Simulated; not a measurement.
# Tuning the hybrid under G0W0: AlIn2N3 (Cmc2_1)

Aim: G0W0 for AlIn2N3 (Cmc2_1) as the exact-exchange fraction of the start is raised.

Method: G0W0 on a series of starts, plane waves, PAW.

**1. The structure**

The structure is orthorhombic, space group Cmc2_1 (No. 36). The conventional cell has a = 10.296 Å, b = 5.926 Å, c = 5.500 Å, α = 90.00°, β = 90.00°, γ = 90.00°. Al has 4 N at 1.90 to 1.92 Å nearest. Nearest to In lie 4 N at 2.18 to 2.20 Å. Nearest to N lie 1 Al at 1.90 Å and 3 In at 2.18 to 2.20 Å. N has 2 Al at 1.91 to 1.92 Å and 2 In at 2.19 Å nearest. Farther neighbours and most contacts between anions are not listed.

Structure file:

```
Al In N
1.0
     5.14810   -2.96287    0.00000
     5.14810    2.96287    0.00000
     0.00000    0.00000    5.50004
Al In N
2 4 6
Direct
  0.34124 0.65876 0.98922
  0.65876 0.34124 0.48922
  0.98830 0.33541 0.98712
  0.66459 0.01171 0.98712
  0.01171 0.66459 0.48712
  0.33541 0.98830 0.48712
  0.96886 0.33296 0.38564
  0.66704 0.03114 0.38564
  0.03114 0.66704 0.88564
  0.33296 0.96886 0.88564
  0.36864 0.63136 0.33727
  0.63136 0.36864 0.83727
```

The cell and positions are those that the Materials Project relaxed with its own functionals (PBE, PBE+U or r2SCAN), kept fixed.

**2. Start PBE**

Now the one-shot GW correction: screening in the RPA, then the self-energy of the levels asked for. This step takes PAW set soft_1 files.

This step: G0W0 on PBE, plane waves, PAW; PAW set soft_1.

File input.yaml:

```yaml
crystal:
  lattice:
    - [5.1481021059, -2.9628729689, 0.0]
    - [5.1481021059, 2.9628729689, 0.0]
    - [0.0, 0.0, 5.500038]
  atoms:
    - { symbol: Al, position: [0.341243, 0.658757, 0.989218] }
    - { symbol: Al, position: [0.658757, 0.341243, 0.489218] }
    - { symbol: In, position: [0.988295, 0.335413, 0.987121] }
    - { symbol: In, position: [0.664587, 0.011705, 0.987121] }
    - { symbol: In, position: [0.011705, 0.664587, 0.487121] }
    - { symbol: In, position: [0.335413, 0.988295, 0.487121] }
    - { symbol: "N", position: [0.968855, 0.332959, 0.385637] }
    - { symbol: "N", position: [0.667041, 0.031145, 0.385637] }
    - { symbol: "N", position: [0.031145, 0.667041, 0.885637] }
    - { symbol: "N", position: [0.332959, 0.968855, 0.885637] }
    - { symbol: "N", position: [0.368643, 0.631357, 0.337266] }
    - { symbol: "N", position: [0.631357, 0.368643, 0.837266] }
kpoints:
  mp_grid: { grid: [3, 3, 2] }
hamiltonian:
  xc: pbe
  pseudopotentials: { kind: paw, paw: { folder: soft_1 } }
scf:
  occupations: { method: fixed }
gw:
  n_empty_bands: 699
  ecut_chi: 150.0
  qp_bands: [v4, c4]
  qp_kpoints: band_edges
  screening: { model: contour_deformation }
```

Command:

```sh
dft run input.yaml --threads 2 --pin off --max-ram 92160MiB --backend cuda --events-out ev --progress --plain --runs-dir out --devices 1 --max-vram 13GiB
```

Numbers of over 12 decimals in the logs are rounded to 6 here.

The program printed:

```text
GPUs: using 1 of 1 available (devices: 1).
Engine: dft, x86_64-unknown-linux-gnu
Pseudopotentials: kind: paw
Pseudopotential: Al, paw, valence charge 3, recommended cutoff 420 eV (normal), soft_1/Al.paw
Pseudopotential: In, paw, valence charge 13, recommended cutoff 420 eV (normal), soft_1/In.paw
Pseudopotential: N, paw, valence charge 5, recommended cutoff 420 eV (normal), soft_1/N.paw
Functional definition: PBE
  parameter kappa = 0.804
  parameter beta = 0.066725
  exchange = pbe_x(kappa = kappa, mu = beta*pi^2/3)
  correlation = pbe_c(beta = beta)
device memory: the entry about to start is reckoned to put 2.1 GiB on a device that reports 62.4 GiB free (of which the cap on the GPU budget leaves the run 13.0 GiB)
GPU FFT provider: cuFFT
GPU libraries: cuBLAS 13.8.2, cuFFT 12.4.0, cuSOLVER 12.3.4
Crystal: 12 atoms, lattice volume = 167.786 Å³
Basis set: ecut = 420 eV, 3247 PW (Γ)
Bands: 56, of which v1, the nominal top of the filled ones, is band 44 counted from 1 (43 counted from 0)
Symmetry: 4 space group operations
Space group: Cmc21 (ITA 36), of the structure as read, at distance tolerance 5.5e-5 Å
k-points: 8 of 18
Non-local potential: Al, projectors of the file, l = 0: 2, l = 1: 2, l = 2: 1
Non-local potential: In, projectors of the file, l = 0: 2, l = 1: 2, l = 2: 2, l = 3: 1
Non-local potential: N, projectors of the file, l = 0: 2, l = 1: 2, l = 2: 1
PAW form: soft (Blöchl's): semilocal exchange-correlation on the pseudo side does not see the compensation charge
PAW one-centre angular grid: Al, 110 points (default); XC on 64 Gauss nodes
PAW one-centre angular grid: In, 590 points (default); XC on 64 Gauss nodes
PAW one-centre angular grid: N, 110 points (default); XC on 64 Gauss nodes
Initial density: superposition of atomic densities (chi_scale 0.1, normalization cell, long waves kept (reshape's long-wave potential 0.07 eV rms))
Initial wavefunctions: pseudopotential atomic-orbital guess
GPU buffer pool allocated for 64000 grid points (all kernels)
GPU transforms: local potential and band sums: pruned to the plane-wave sphere, on 40×40×40
Functional: x = pbe(κ = 0.804, μ = 0.219515), c = pbe(β = 0.066725)
SCF iter   1: F=—  HF=-25779.365344 eV  |F-HF|=—  |Δ(HF+E_count)|=         —  Δρ=8.78e-2  dr2=1.66e1  ethr=3.10e-3  ⟨swp⟩=5.0  Hψ=1446  notcnv=0  defer=71
preconditioner: auto → Resta (q_TF=auto, 2.450 Å⁻¹)  ε∞=4.3  [insulator: Δε(μ)=1.770 eV  Ē_g=14.854 eV  n_scr=46 (ndim 8)  ℏωp=26.9 eV  f_vac=0.000  ε∞_Penn≈4.3]
SCF iter   2: F=—  HF=-25775.316926 eV  |F-HF|=—  |Δ(HF+E_count)|=    4.05e0  Δρ=3.78e-2  dr2=1.37e0  ethr=3.10e-3  ⟨swp⟩=3.0  Hψ=943  notcnv=0  defer=78
SCF iter   3: F=—  HF=-25775.094413 eV  |F-HF|=—  |Δ(HF+E_count)|=   2.23e-1  Δρ=1.78e-2  dr2=4.17e-1  ethr=1.56e-3  ⟨swp⟩=2.0  Hψ=428  notcnv=0  defer=76
SCF iter   4: F=—  HF=-25775.046140 eV  |F-HF|=—  |Δ(HF+E_count)|=   4.83e-2  Δρ=2.15e-3  dr2=9.32e-3  ethr=4.74e-4  ⟨swp⟩=2.6  Hψ=566  notcnv=0  defer=80
SCF iter   5: F=—  HF=-25775.051105 eV  |F-HF|=—  |Δ(HF+E_count)|=   4.97e-3  Δρ=1.16e-3  dr2=2.16e-3  ethr=1.06e-5  ⟨swp⟩=2.0  Hψ=744  notcnv=0  defer=80
SCF iter   6: F=—  HF=-25775.052494 eV  |F-HF|=—  |Δ(HF+E_count)|=   1.39e-3  Δρ=8.53e-4  dr2=1.41e-3  ethr=2.45e-6  ⟨swp⟩=2.0  Hψ=677  notcnv=0  defer=80
SCF iter   7: F=—  HF=-25775.052331 eV  |F-HF|=—  |Δ(HF+E_count)|=   1.63e-4  Δρ=1.47e-4  dr2=4.02e-5  ethr=1.60e-6  ⟨swp⟩=2.0  Hψ=567  notcnv=0  defer=79
SCF iter   8: F=—  HF=-25775.052382 eV  |F-HF|=—  |Δ(HF+E_count)|=   5.10e-5  Δρ=2.92e-5  dr2=1.07e-6  ethr=4.56e-8  ⟨swp⟩=2.0  Hψ=675  notcnv=0  defer=45
SCF iter   9: F=-25775.052383 eV  HF=-25775.052383 eV  |F-HF|=4.35e-8  |Δ(HF+E_count)|=   1.34e-6  Δρ=4.76e-6  dr2=3.66e-8  ethr=1.14e-10  ⟨swp⟩=9.8  Hψ=2127  notcnv=0
SCF 1 converged in 9 iterations: F = -25775.052383 eV  dr2 = 3.66e-8
[...]
NSCF: frozen V_eff on 1 k-points
device memory: the entry about to start is reckoned to put 0.9 GiB on a device that reports 55.8 GiB free (of which the cap on the GPU budget leaves the run 13.0 GiB)
NSCF: frozen V_eff on 1 k-points
SCF converged after 9 iterations
Free energy (F): -25775.052383 eV
Harris-Foulkes:  -25775.052383 eV  (|F-HF|=4.35e-8)
Internal energy: -25775.052383 eV  (E = F + TS)
E sigma→0 (E₀):  -25775.052383 eV
Fermi energy:    8.626696 eV
--- Per-component energies (eV) ---
  E_band       = 1.392991
  E_kinetic    = 1693.921397
  E_local      = -5478.931099  (includes V_loc(G=0)·N_el)
  E_nonlocal   = 1542.926057
  E_hartree    = 2179.045279
  E_xc         = -1000.224384
  E_vxc        = -864.059440  (∫ρ·V_xc dr)
  E_paw        = -18553.973756  (= ΣΔE_a)
  E_vpaw       = -1250.561531  (= ΣTr[D̂ρ^β])
  E_aug_tail   = 0.005416  (compensation charges beyond the density's cutoff)
  E_ewald      = -6157.821293
  E_smearing   = -0.000000  (= −TS)
  E_closure    = 0.000000  (closes the sum)
  Σ components = -25775.052383   (vs F -25775.052383, Δ=0.00e0)
--- Band table (eV; the first three rows and the last of 8) ---
  k-point 0: bands = [... 40 lower, 8.0415, 8.5809, 8.6145, 8.6267, 9.5057, 12.0490, 13.6036, 13.9625, ... 8 higher]
  k-point 1: bands = [... 40 lower, 8.3054, 8.3054, 8.3982, 8.3982, 11.7696, 11.7696, 14.4676, 14.4676, ... 8 higher]
  k-point 2: bands = [... 40 lower, 7.5212, 7.8800, 8.2968, 8.3259, 11.2442, 13.0118, 13.1732, 13.8129, ... 8 higher]
  k-point 7: bands = [... 40 lower, 7.6280, 7.6280, 7.9289, 7.9289, 12.6310, 12.6310, 12.7848, 12.7848, ... 8 higher]
--- G₀W₀: contour deformation, 7 samples at zero and on the imaginary axis and 1 off it, 18 q-points, 699 empty bands' worth ---
  eigenvalues of the whole cell's RPA ε∞ on this k-mesh (on a slab, of 1 + 4πα/V) = 14.0882, 14.4728, 14.8089; static W/v taken at q = 0 is 0.069581
  bands read: the sum over 743 bands ends inside a degenerate multiplet in 4 slots, whose members it reads at an even weight; the widest, k=1: bands 743 to 744 (counted from 1) at 1/2 each
  gw.qp_kpoints: band_edges: 7 of 8 stored k-points solved, in 1 pass; an edge of the gap read off the rows below is read off those points alone
    valence top: of the k-points left out ik 5 came nearest to being solved in a further pass, in band 44 (counted from 1, as in the quasiparticle table): it holds the edge there only if its correction is more favourable than any solved in that band by at least 0.570 eV; those differ by 0.068 eV
    conduction bottom: of the k-points left out ik 5 came nearest to being solved in a further pass, in band 46 (counted from 1, as in the quasiparticle table): it holds the edge there only if its correction is more favourable than any solved in that band by at least 3.111 eV; those differ by 0.210 eV
    ik  band        ε_KS         Σx   Σc(E_QP)       V_xc       Z   E_QP_lin       E_QP  E_QP is
     0    41      8.0415   -21.3599     3.0914   -17.8186  0.6988     7.5753     7.5916  root
     0    42      8.5809   -21.7508     3.1306   -18.2087  0.6985     8.1564     8.1694  root
     0    43      8.6145   -21.7261     2.9429   -18.3923  0.7008     8.2121     8.2235  root
     0    44      8.6267   -21.9303     2.9617   -18.5828  0.7005     8.2299     8.2409  root
     0    45      9.5057   -11.1901    -3.3393   -14.7419  0.7371     9.7209     9.7183  root
     0    46     12.0490    -9.8468    -4.4245   -14.5901  0.7436    12.3750    12.3678  root
     0    47     13.6036    -7.3595    -4.4205   -11.9269  0.7456    13.7519    13.7505  root
     0    48     13.9625    -6.6550    -4.3977   -11.1043  0.7514    14.0143    14.0141  root
     1    41      8.3054   -21.5872     3.0517   -18.1088  0.6996     7.8646     7.8788  root
     1    42      8.3054   -21.5872     3.0517   -18.1088  0.6996     7.8646     7.8788  root
     1    43      8.3982   -21.5580     2.9850   -18.1649  0.6994     7.9774     7.9901  root
     1    44      8.3982   -21.5580     2.9850   -18.1649  0.6994     7.9774     7.9901  root
     1    45     11.7696   -11.0613    -4.0120   -15.4164  0.7295    12.1209    12.1127  root
     1    46     11.7696   -11.0613    -4.0120   -15.4164  0.7295    12.1209    12.1127  root
[...]
7    44      7.9289   -20.9673     3.0335   -17.4796  0.6981     7.4577     7.4746  root
     7    45     12.6310    -9.0007    -4.2679   -13.4956  0.7400    12.8613    12.8579  root
     7    46     12.6310    -9.0007    -4.2679   -13.4956  0.7400    12.8613    12.8579  root
     7    47     12.7848    -9.6917    -4.4297   -14.4410  0.7322    13.1116    13.1043  root
     7    48     12.7848    -9.6917    -4.4297   -14.4410  0.7322    13.1116    13.1043  root
```

Elapsed: 29 s, on 1 × NVIDIA H100 80GB HBM3 (shared by 6 runs) with 2 threads of AMD EPYC 7R13 (Zen 3), shared host; peak memory 2.1 GiB.

Reading the cycles: dr2 is the Hartree energy of the density residual (eV), the measure of convergence; HF is the Harris–Foulkes estimate of the energy, which meets the free energy F at convergence.

This step gave:

| Property | Result |
| --- | --- |
| bands summed | 743 |
| RPA ε∞ on this mesh (eigenvalues) | 14.09, 14.47, 14.81 |
| plane waves in the screening matrix | 689 |
| q-points in the mesh | 18 |
| G0W0 gap on the mesh | 1.477 eV |
| k of the valence top | 0, 0, 0 |
| k of the conduction bottom | 0, 0, 0 |
| starting gap on the mesh | 0.8790 eV |
| Z at the valence top | 0.7005 |
| Z at the conduction bottom | 0.7371 |
| least direct G0W0 gap on the computed points | 1.477 eV |

The gap on the mesh goes from 0.88 eV to 1.48 eV, a correction of +0.60 eV. Between the two edge states, bare exchange in place of the xc potential would open the gap by 6.90 eV, and correlation takes back 6.30 eV.

**3. Start PBE with 5 % screened exact exchange**

The share of exact exchange in the start is moved, to follow start and result together. These starts are built on PBE, whatever the semilocal base run was.

This step: G0W0 on PBE with a share 0.05 of screened exact exchange (omega 0.2078 1/A), plane waves, PAW; PAW set soft_1.

input.yaml, as its differences from that of step 2:

```diff
@@ -21,3 +21,6 @@
 hamiltonian:
-  xc: pbe
+  xc:
+    exchange: pbe
+    correlation: pbe
+    exx: { coeff: 0.05, omega: 0.2078 }
   pseudopotentials: { kind: paw, paw: { folder: soft_1 } }
```

The program printed:

```text
GPUs: using 1 of 1 available (devices: 1).
[...]
davidson cushion auto → on  (no smearing: the cushion is to keep the highest requested band from converging to the state above it; pin scf.eigensolver.cushion to override)
[...]
GPU FFT provider: cuFFT
GPU libraries: cuBLAS 13.8.2, cuFFT 12.4.0, cuSOLVER 12.3.4
Crystal: 12 atoms, lattice volume = 167.786 Å³
Basis set: ecut = 420 eV, 3247 PW (Γ)
Bands: 56, of which v1, the nominal top of the filled ones, is band 44 counted from 1 (43 counted from 0)
Symmetry: 4 space group operations
[...]
k-points: 8 of 18
[...]
GPU buffer pool allocated for 64000 grid points (all kernels)
[...]
SCF iter   1: F=—  HF=-25779.280816 eV  |F-HF|=—  |Δ(HF+E_count)|=         —  Δρ=8.78e-2  dr2=1.65e1  ethr=1.00e-1  ⟨swp⟩=4.6  Hψ=1490  notcnv=0
[...]
0    41      7.8824   -21.3503     3.0059   -17.9502  0.7146     7.4790     7.4881  root
     0    42      8.4279   -21.7469     3.0496   -18.3401  0.7142     8.0636     8.0709  root
     0    43      8.4657   -21.7272     2.8720   -18.5174  0.7165     8.1216     8.1279  root
     0    44      8.4773   -21.9291     2.8917   -18.7049  0.7162     8.1387     8.1448  root
     0    45      9.5505   -11.0462    -3.3502   -14.6191  0.7534     9.7756     9.7733  root
     0    46     12.1446    -9.7463    -4.3748   -14.4210  0.7595    12.4493    12.4444  root
     0    47     13.6789    -7.1793    -4.3527   -11.6584  0.7623    13.8061    13.8053  root
     0    48     14.0281    -6.5743    -4.3400   -10.9605  0.7673    14.0743    14.0742  root
[...]
7    45     12.7072    -8.8580    -4.2134   -13.2837  0.7564    12.9218    12.9195  root
     7    46     12.7072    -8.8580    -4.2134   -13.2837  0.7564    12.9218    12.9195  root
     7    47     12.8765    -9.5538    -4.3711   -14.2233  0.7485    13.1798    13.1750  root
     7    48     12.8765    -9.5538    -4.3711   -14.2233  0.7485    13.1798    13.1750  root
[key lines of the parts left out:]
Free energy (F): -25778.200763 eV
Fermi energy:    8.477256 eV
```

Wall time 2.1 min (1 × NVIDIA H100 80GB HBM3 (shared by 6 runs) with 2 threads); peak memory 2.4 GiB; 2.2 min of CPU time.

This step gave:

| Quantity | Value |
| --- | --- |
| bands summed | 743 |
| RPA ε∞ on this mesh (eigenvalues) | 10.53, 10.66, 10.81 |
| plane waves in the screening matrix | 689 |
| q-points in the mesh | 18 |
| G0W0 gap on the mesh | 1.628 eV |
| k of the valence top | 0, 0, 0 |
| k of the conduction bottom | 0, 0, 0 |
| starting gap on the mesh | 1.073 eV |
| Z at the valence top | 0.7162 |
| Z at the conduction bottom | 0.7534 |
| least direct G0W0 gap on the computed points | 1.628 eV |

Against the run with 3×3×2 mesh, 699 empty bands, screening to 150 eV, PAW set soft_1 files on PBE, the gap moves by +0.15 eV, while the start moved by +0.19 eV.

**4. Start PBE with 20 % screened exact exchange**

This step: G0W0 on PBE with a share 0.2 of screened exact exchange (omega 0.2078 1/A), plane waves, PAW; PAW set soft_1.

input.yaml, as its differences from that of step 3:

```diff
@@ -24,3 +24,3 @@
     correlation: pbe
-    exx: { coeff: 0.05, omega: 0.2078 }
+    exx: { coeff: 0.2, omega: 0.2078 }
   pseudopotentials: { kind: paw, paw: { folder: soft_1 } }
```

The program printed:

```text
GPUs: using 1 of 1 available (devices: 1).
[...]
GPU FFT provider: cuFFT
GPU libraries: cuBLAS 13.8.2, cuFFT 12.4.0, cuSOLVER 12.3.4
Crystal: 12 atoms, lattice volume = 167.786 Å³
Basis set: ecut = 420 eV, 3247 PW (Γ)
Bands: 56, of which v1, the nominal top of the filled ones, is band 44 counted from 1 (43 counted from 0)
Symmetry: 4 space group operations
[...]
k-points: 8 of 18
[...]
0    47     13.9006    -6.7242    -4.1760   -10.9641  0.8033    13.9646    13.9645  root
     0    48     14.2261    -6.3418    -4.1810   -10.5399  0.8061    14.2431    14.2431  root
[...]
7    45     12.9398    -8.4636    -4.0663   -12.6833  0.7966    13.0937    13.0932  root
     7    46     12.9398    -8.4636    -4.0663   -12.6833  0.7966    13.0937    13.0932  root
     7    47     13.1571    -9.1587    -4.2138   -13.5846  0.7890    13.3703    13.3693  root
     7    48     13.1571    -9.1587    -4.2138   -13.5846  0.7890    13.3703    13.3693  root
[key lines of the parts left out:]
Free energy (F): -25787.824720 eV
Fermi energy:    8.013213 eV
```

The job ended after 2 min (1 × NVIDIA H100 80GB HBM3 (shared by 6 runs) with 2 threads; peak memory 2.4 GiB).

This step gave:

- bands summed: 743
- RPA ε∞ on this mesh (eigenvalues): 6.361, 6.380, 6.425
- plane waves in the screening matrix: 689
- G0W0 gap on the mesh: 2.039 eV
- k of the valence top: 0, 0, 0
- k of the conduction bottom: 0, 0, 0
- starting gap on the mesh: 1.697 eV
- least direct G0W0 gap on the computed points: 2.039 eV

Against the run with 3×3×2 mesh, 699 empty bands, screening to 150 eV, PAW set soft_1 files on PBE with 5 % screened exact exchange, the gap moves by +0.41 eV, while the start moved by +0.62 eV.

**5. Start PBE with 35 % screened exact exchange**

This step: G0W0 on PBE with a share 0.35 of screened exact exchange (omega 0.2078 1/A), plane waves, PAW; PAW set soft_1.

input.yaml, as its differences from that of step 4:

```diff
@@ -24,3 +24,3 @@
     correlation: pbe
-    exx: { coeff: 0.2, omega: 0.2078 }
+    exx: { coeff: 0.35, omega: 0.2078 }
   pseudopotentials: { kind: paw, paw: { folder: soft_1 } }
```

The program printed:

```text
exact exchange: scf.exx.singularity resolves to wigner_seitz, which cuts the screened interaction at the faces of the exchange supercell's Wigner-Seitz cell, so that each pair interacts once, at the shortest of its separations (the periodic images that this leaves out come, for a point-like exchange hole, to about 0.001 eV on a filled level). The cut falls within the interaction's reach, and what an exchange supercel [...]
GPUs: using 1 of 1 available (devices: 1).
[...]
0    47     14.1182    -6.3635    -4.0311   -10.3885  0.8295    14.1122    14.1122  root
     0    48     14.4263    -6.1236    -4.0436   -10.1347  0.8310    14.3939    14.3938  root
[...]
7    45     13.1774    -8.1127    -3.9420   -12.1272  0.8227    13.2499    13.2498  root
     7    46     13.1774    -8.1127    -3.9420   -12.1272  0.8227    13.2499    13.2498  root
     7    47     13.4437    -8.7905    -4.0812   -12.9681  0.8157    13.5403    13.5401  root
     7    48     13.4437    -8.7905    -4.0812   -12.9681  0.8157    13.5403    13.5401  root
[key lines of the parts left out:]
Free energy (F): -25797.703249 eV
Fermi energy:    7.526768 eV
```

It took 1.7 min on 1 × NVIDIA H100 80GB HBM3 (shared by 6 runs) with 2 threads; peak memory 2.3 GiB; 1.9 min of CPU time.

Numbers from this step:

- bands summed: 743
- RPA ε∞ on this mesh (eigenvalues): 4.905, 4.907, 4.990
- plane waves in the screening matrix: 689
- G0W0 gap on the mesh: 2.392 eV
- k of the valence top: 0, 0, 0
- k of the conduction bottom: 0, 0, 0
- starting gap on the mesh: 2.375 eV
- least direct G0W0 gap on the computed points: 2.392 eV

Against the run with 3×3×2 mesh, 699 empty bands, screening to 150 eV, PAW set soft_1 files on PBE with 20 % screened exact exchange, the gap moves by +0.35 eV, while the start moved by +0.68 eV.

(Part 1 of 2 ends here.)

[Paths, hosts, dates, memory and timing lines, banners, echoed tables and standing remarks are left out of the program output.]

[Logs are printed without paths, hosts, clocks, repeated set-up lines and the standing remarks that a program may print on its own settings, such as how far it seeks lower states.]

[Runs of the session that timed out or met a known fault of the program may be left out.]

[Cells called generated may have been cut or substituted from an entry of the Crystallography Open Database or the Materials Project.]

[Hosts, paths, dates, database ids (printed as entryN), source tags and the programs' standing remarks are cut or masked in the printed files.]
